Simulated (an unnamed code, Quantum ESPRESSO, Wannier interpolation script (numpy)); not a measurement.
# MnIr: anisotropy of the anomalous Hall effect

Aim: see how the Hall vector of MnIr follows the direction of the moments.

Main program and level: unnamed code; PBE, plane waves, spinors with spin–orbit coupling; Wannier interpolation.

This is a report of a sequence of runs, with most program output left out.

## 1. Set-up

Symmetry: R-3m, No. 166, trigonal system. Conventional cell: a = 2.649 Å, b = 2.649 Å, c = 12.720 Å, α = 90.00°, β = 90.00°, γ = 120.00°. Nearest to Mn lie 6 Ir at 2.61 Å and 6 Mn at 2.65 Å. Nearest to Ir lie 6 Mn at 2.61 Å and 6 Ir at 2.65 Å. Farther neighbours are not listed.

The cell is taken from the Materials Project. The cell comes from a database of computed structures and need not be a phase that has been made.

## 2. SCF on spinors, the unnamed code

Anomalous and spin Hall currents need spin–orbit coupling here, so the states are spinors from the start. The run fixes the density and the energy scale for the windows of the Wannier step. With the coupling on, the direction of the moments lowers the symmetry and decides which components may be finite. A path through the zone is solved too, as a test for the model.

Starting order: parallel moments, majority spin along (0.00, 0.00, 1.00).

File input.yaml:

```yaml
crystal:
  lattice:
    - [1.3245967099, 0.764756267, 4.2398614195]
    - [-1.3245967099, 0.764756267, 4.2398614195]
    - [0.0, -1.5295125341, 4.2398614195]
  atoms:
    - { symbol: Mn, position: [0.5, 0.5, 0.5], spin: 3.5, spin_axis: [0.0, 0.0, 1.0] }
    - { symbol: Ir, position: [0.0, 0.0, 0.0] }
kpoints:
  mp_grid: { grid: [9, 9, 9] }
  band_path:
    path:
      - [0.0, 0.0, 0.0]
      - [0.5, 0.5, 0.5]
      - [0.8116437351, 0.1883562649, 0.5]
      - [0.5, -0.1883562649, 0.1883562649]
      - [0.5, 0.0, 0.0]
      - [0.0, 0.0, 0.0]
    npoints: 15
scf:
  occupations: { method: fermi_dirac, width: 0.05 }
  n_extra_bands: 22
  max_iter: 120
  lower_state_search: "off"
hamiltonian:
  xc: pbe
  pseudopotentials: { kind: nc_fr }
magnetization:
  noncollinear: true
  spin_orbit: true
basis:
  ecutwfc: 1040.0
output:
  write_bands: true
  eigenvalues: true
checkpoint:
  write: ck
```

On the command line:

```
dft run input.yaml --threads 4 --pin off --max-ram 9216MiB --backend cpu --events-out ev --progress --plain --runs-dir out
```

Elapsed: 57 s, on 4 threads of Arm Neoverse V2, shared host; peak memory 0.95 GiB.

This step gave:

```yaml
fermi_energy: 22.63 eV
magnetization: 1.489 μB
```

The run ends ferromagnetic, in the typed pattern.

The cutoff lies under the one recommended for these potentials, to save time; total energies need not be converged at it.

## 3. Overlaps and projections

Hall sums need up to millions of k-points, far too many to solve directly. Wannier functions carry the Hamiltonian from a coarse mesh to any point. States in the frozen window are kept exactly on the mesh, and the wide outer window gives the s and p orbitals states to project on.

Trial orbitals: Mn 4s, Mn 4p, Mn 3d, Ir 6s, Ir 6p and Ir 5d (36 spinor functions). The windows are counted from the Fermi energy of the run before: outer to 45.3 eV above it, frozen to 3.0 eV.

input.yaml, the sections that differ from step 2:

```yaml
kpoints:
  mp_grid: { grid: [9, 9, 9] }
checkpoint:
  read: ck
  post_process_only: true
output:
  wannier:
    kmesh: [6, 6, 6]
    projections:
      - { species: Mn, l: s, shell: 4 }
      - { species: Mn, l: p, shell: 4 }
      - { species: Mn, l: d, shell: 3 }
      - { species: Ir, l: s, shell: 6 }
      - { species: Ir, l: p, shell: 6 }
      - { species: Ir, l: d, shell: 5 }
    seedname: w
    disentanglement: { window: [12.37, 67.89], frozen_window: [12.37, 25.63] }
# crystal, scf, hamiltonian, magnetization, basis: as in step 2
```

The job ended after 6.4 min (4 threads; peak memory 3 GiB).

The run warns that some states missed the solver's threshold; the test on the path below shows whether that reached the model.

The run wrote the overlaps, projections and energies for the next step.

## 4. Interpolation on dense meshes

Now the model is summed over the zone. Several meshes show the convergence; the finer ones use the symmetry of the state to skip equivalent points.

A script picks the subspace from the projections, lowers the spread by a short descent, and takes spin and orbital operators from the orthonormalised projections. Pairs of states closer than 0.02 eV are damped in the spin and orbital sums (the key broadening serves the optics alone). Meshes are rounded to multiples of the Wannier mesh, and the results are averaged over the point group, which imposes its zeros and equalities. The tops of the windows are set anew from the energies on the Wannier mesh. Vectors are given as (σ_yz, σ_zx, σ_xy). The axis is that of the majority spin, which the programs print as a positive magnetization (up less down electrons); the magnetic moment of electrons points against their spin, so papers that count along it give the other sign.

File berry.in:

```
seed = w
model = projections
fermi_energy = 22.62557
temperature = 300
threads = 4
electrons = 16
moments = 0.000 -0.000 1.471  -0.000 -0.000 -0.054
meshes = 30 30 30  60 60 60  90 90 90
reduce_mesh = true
outer_window = 12.37 66.06
frozen_window = 12.37 25.63
subspace_iterations = 15
spread_steps = 150
start = atomic
broadening = 0.1
plane = -0.5 -0.5 -0.0  1 0 0  0 1 0
plane_points = 61
node_window = 0.2
node_mesh = 14
tight_binding_limit = true
bands_file = bands.tsv
path = 0 0 0  0.5 0.5 0.5  0.81164374 0.18835626 0.5  0.5 -0.18835626 0.18835626  0.5 -0 -0  0 0 0
check_window = 1.5
```

On the command line:

```
python berry.py berry.in
```

Wall time 2.5 min (4 threads); peak memory 0.98 GiB.

Counting electrons on the dense mesh moves the Fermi energy by +42 meV from the typed one; the mesh and smearing of the self-consistent run and the miss of the model all enter. All sums of the script use the moved value.

The model follows the run's bands within 1.5 eV of the Fermi energy to 2.3 meV r.m.s. and 12 meV at worst, inside the 50 and 400 meV that were set as limits.

On the meshes from coarse to fine the Hall conductivity along the spin axis at 300 K reads -199, -179 and -229 S/cm. The last step changes it by about 22 %, so the sum is not converged.

On the meshes from coarse to fine the spin Hall component z:xy at 300 K reads 112, -15 and 44 (hbar/e) S/cm. The last step changes it by about 135 %, so the sum is not converged.

T = 300 K, mesh [90, 90, 90]. Anomalous Hall conductivity, xy against shift of the Fermi energy, zero at the neutral filling:

shift of the Fermi energy (eV), anomalous Hall conductivity, xy (S/cm) and a bar from the least value:
```
    -1.50        209 #################
    -1.35       -548 ######
    -1.20       -596 ######
    -1.05       -113 #############
    -0.95        297 ###################
    -0.80       1080 ##############################
    -0.65        522 ######################
    -0.50        376 ####################
    -0.35         35 ###############
    -0.20       -189 ############
    -0.05       -262 ###########
     0.00       -229 ###########
     0.05       -146 ############
     0.20        -47 ##############
     0.35       -495 #######
     0.50       -990 
     0.65       -471 ########
     0.80       -800 ###
     0.95       -788 ###
     1.05       -986 
     1.20       -644 #####
     1.35       -486 #######
     1.50       -665 #####
```

T = 300 K, mesh [90, 90, 90]. The spin Hall conductivity, z:xy by shift of the Fermi energy, zero at the neutral filling:

shift of the Fermi energy (eV), spin Hall conductivity, z:xy ((hbar/e) S/cm) and a bar from the least value:
```
    -1.50       -184 
    -1.40        -57 ###
    -1.30         -2 ####
    -1.20        167 ########
    -1.10        227 #########
    -1.00         42 #####
    -0.90         90 ######
    -0.80        124 #######
    -0.65        121 #######
    -0.55        -26 ####
    -0.45        -83 ##
    -0.35       -106 ##
    -0.25        -39 ###
    -0.15         36 #####
    -0.05        -13 ####
     0.00         44 #####
     0.05        153 ########
     0.15        293 ###########
     0.25        471 ###############
     0.35        553 #################
     0.45        963 ##########################
     0.55       1136 ##############################
     0.65        836 #######################
     0.80        892 ########################
     0.90        971 ##########################
     1.00       1112 #############################
     1.10       1044 ############################
     1.20       1046 ############################
     1.30        988 ###########################
     1.40        883 ########################
     1.50        950 ##########################
```

## 5. SCF on spinors, the unnamed code

The moments are set along another axis, and the chain is run anew.

Starting order: parallel moments, majority spin along (1.00, 0.00, 0.00).

input.yaml, the sections that differ from step 3:

```yaml
crystal:
  lattice:
    - [1.3245967099, 0.764756267, 4.2398614195]
    - [-1.3245967099, 0.764756267, 4.2398614195]
    - [0.0, -1.5295125341, 4.2398614195]
  atoms:
    - { symbol: Mn, position: [0.5, 0.5, 0.5], spin: 3.5, spin_axis: [1.0, 0.0, 0.0] }
    - { symbol: Ir, position: [0.0, 0.0, 0.0] }
kpoints:
  mp_grid: { grid: [9, 9, 9] }
  band_path:
    path:
      - [0.0, 0.0, 0.0]
      - [0.5, 0.5, 0.5]
      - [0.8116437351, 0.1883562649, 0.5]
      - [0.5, -0.1883562649, 0.1883562649]
      - [0.5, 0.0, 0.0]
      - [0.0, 0.0, 0.0]
    npoints: 15
output:
  write_bands: true
  eigenvalues: true
checkpoint:
  write: ck
# scf, hamiltonian, magnetization, basis: as in step 3
```

On the command line:

```
dft run input.yaml --threads 4 --pin off --max-ram 9216MiB --backend cpu --events-out ev --progress --plain --runs-dir out
```

The job ended after 2.1 min (4 threads; peak memory 1.5 GiB; 8.6 min of CPU time).

Read from the output:

- Fermi energy: 22.63 eV
- magnetization: 1.487 μB

The run ends ferromagnetic, in the typed pattern.

## 6. Wannier functions

The Wannier step is made anew for this run.

Trial orbitals: Mn 4s, Mn 4p, Mn 3d, Ir 6s, Ir 6p and Ir 5d (36 spinor functions). The windows are counted from the Fermi energy of the run before: outer to 45.3 eV above it, frozen to 3.0 eV.

input.yaml, the sections that differ from step 5:

```yaml
kpoints:
  mp_grid: { grid: [9, 9, 9] }
checkpoint:
  read: ck
  post_process_only: true
output:
  wannier:
    kmesh: [6, 6, 6]
    projections:
      - { species: Mn, l: s, shell: 4 }
      - { species: Mn, l: p, shell: 4 }
      - { species: Mn, l: d, shell: 3 }
      - { species: Ir, l: s, shell: 6 }
      - { species: Ir, l: p, shell: 6 }
      - { species: Ir, l: d, shell: 5 }
    seedname: w
    disentanglement: { window: [12.37, 67.9], frozen_window: [12.37, 25.63] }
# crystal, scf, hamiltonian, magnetization, basis: as in step 5
```

Wall time 3 min (4 threads); peak memory 2.7 GiB.

The run warns that some states missed the solver's threshold; the test on the path below shows whether that reached the model.

The run wrote the overlaps, projections and energies for the next step.

## 7. Berry-phase sums

The script again builds its own model from the overlaps and sums it.

File berry.in:

```
seed = w
model = projections
fermi_energy = 22.63159
temperature = 300
threads = 4
electrons = 16
moments = 1.465 0.000 -0.000  -0.050 0.000 0.000
meshes = 24 24 24  48 48 48  72 72 72
reduce_mesh = true
outer_window = 12.37 66.00
frozen_window = 12.37 25.63
subspace_iterations = 15
spread_steps = 150
start = atomic
l_leaves_out = 2 5  # p shells of the metals
broadening = 0.1
plane = -0.5 -0.0 -0.5  1 0 0  0 0 1
plane_points = 61
node_window = 0.2
node_mesh = 14
tight_binding_limit = true
bands_file = bands.tsv
path = 0 0 0  0.5 0.5 0.5  0.81164374 0.18835626 0.5  0.5 -0.18835626 0.18835626  0.5 -0 -0  0 0 0
check_window = 1.5
```

On the command line:

```
python berry.py berry.in
```

Run time: 2.8 min. Hardware: 4 threads; peak memory 0.98 GiB; 8.7 min of CPU time.

Counting electrons on the dense mesh moves the Fermi energy by +35 meV from the typed one; the mesh and smearing of the self-consistent run and the miss of the model all enter. All sums of the script use the moved value.

The model follows the run's bands within 1.5 eV of the Fermi energy to 2.3 meV r.m.s. and 12 meV at worst, inside the 50 and 400 meV that were set as limits.

On the meshes from coarse to fine the Hall conductivity along the spin axis at 300 K reads -256, -153 and -207 S/cm. The last step changes it by about 26 %, so the sum is not converged.

On the meshes from coarse to fine the spin Hall component x:yz at 300 K reads -89, 94 and 9 (hbar/e) S/cm. The value is small, and the last step changes it by about 86.

T = 300 K, mesh [72, 72, 72]. The anomalous Hall conductivity, yz by shift of the Fermi energy, zero at the neutral filling:

```csv
shift of the Fermi energy (eV),"anomalous Hall conductivity, yz (S/cm)"
-1.50,615
-1.40,292
-1.30,339
-1.20,-65.6
-1.10,171
-1.00,658
-0.90,304
-0.80,501
-0.65,314
-0.55,180
-0.45,-226
-0.35,-392
-0.25,-426
-0.15,-322
-0.05,-217
0.00,-207
0.05,-227
0.15,-146
0.25,-70.3
0.35,-163
0.45,-391
0.55,-979
0.65,-1654
0.80,-1666
0.90,-1696
1.00,-1341
1.10,-814
1.20,-443
1.30,-229
1.40,-122
1.50,22.7
```

T = 300 K, mesh [72, 72, 72]. Table of spin Hall conductivity, x:yz by shift of the Fermi energy, zero at the neutral filling:

shift of the Fermi energy (eV), spin Hall conductivity, x:yz ((hbar/e) S/cm) and a bar from the least value:
```
    -1.50       -272 
    -1.40         85 #######
    -1.35         84 #######
    -1.25         24 ######
    -1.20         67 #######
    -1.10        106 ########
    -1.00         99 ########
    -0.95        132 ########
    -0.85        -97 ####
    -0.75        -97 ####
    -0.70        -40 #####
    -0.60        135 ########
    -0.55        181 #########
    -0.45        208 ##########
    -0.35        165 #########
    -0.30         60 #######
    -0.20        -72 ####
    -0.10        -77 ####
    -0.05         -2 #####
     0.00          9 ######
     0.05        -52 ####
     0.10       -118 ###
     0.20        -88 ####
     0.30        -71 ####
     0.35        -61 ####
     0.45         96 #######
     0.55        307 ############
     0.60        399 ##############
     0.70        678 ###################
     0.75        798 ######################
     0.85        930 ########################
     0.95       1053 ###########################
     1.00       1090 ############################
     1.10       1000 ##########################
     1.20       1046 ###########################
     1.25       1048 ###########################
     1.35       1144 #############################
     1.40       1203 ##############################
     1.50       1192 ##############################
```

## 8. The runs together

```csv
run,Hall conductivity along the spin axis (S/cm),"miss along the path near the Fermi energy, r.m.s. (eV)",Hall vector (S/cm),core-minutes
"spin along (0.00, 0.00, 1.00)",-229,0.00232,"(0, 0, -229)",39
"spin along (1.00, 0.00, 0.00)",-207,0.00228,"(-207, 0, 0)",32
```

## 9. Results

```
Hall conductivity along the spin axis, spin along (0.00, 0.00, 1.00) : -229 S/cm, in doubt
Hall conductivity along the spin axis, spin along (1.00, 0.00, 0.00) : -207 S/cm, in doubt
```

**Reading.** The part along the spin axis is -229 and -207 S/cm for the axes in turn; the spread, 22, is no larger than the last mesh step of the sums (54), so no anisotropy is resolved. In doubt for spin along (0.00, 0.00, 1.00): the Hall value (not converged in the mesh) and the spin Hall value (not converged in the mesh; on the coarsest mesh the averaging over the point group removed a part that isn't small against it). In doubt for spin along (1.00, 0.00, 0.00): the Hall value (not converged in the mesh) and the spin Hall value (not converged in the mesh; on the coarsest mesh the averaging over the point group removed a part that isn't small against it). The key l_leaves_out is set in some of the runs alone, so the orbital Hall values in their logs rest on different operators. The free energy is lowest for spin along (1.00, 0.00, 0.00), by 0.68 meV a cell; on these meshes that difference is a rough guide at best. Only the intrinsic part is computed; wherever there are carriers, scattering adds side-jump and skew parts of either sign. The typed magnetic state was kept; it was not shown to be the lowest, and a real sample may order otherwise. The cell comes from a database of computed structures and need not be a phase that has been made.

[Logs and program files are shortened in this print: banners, set-up blocks, solver, clock and traceback lines can be left out without a mark of their own.]

[Logs are printed without paths, hosts, clocks, repeated set-up lines and the standing remarks that a program may print on its own settings, such as how far it seeks lower states.]

[Hosts, paths, dates, database ids (printed as entryN), source tags and the programs' standing remarks are cut or masked in the printed files.]

[Where a cell is said to come from a database of computed structures, the database is the Materials Project.]

[Lattice constants of own cells that a recipe calls measured were typed without a cited source.]

[This study's Quantum ESPRESSO runs used version 7.5.]
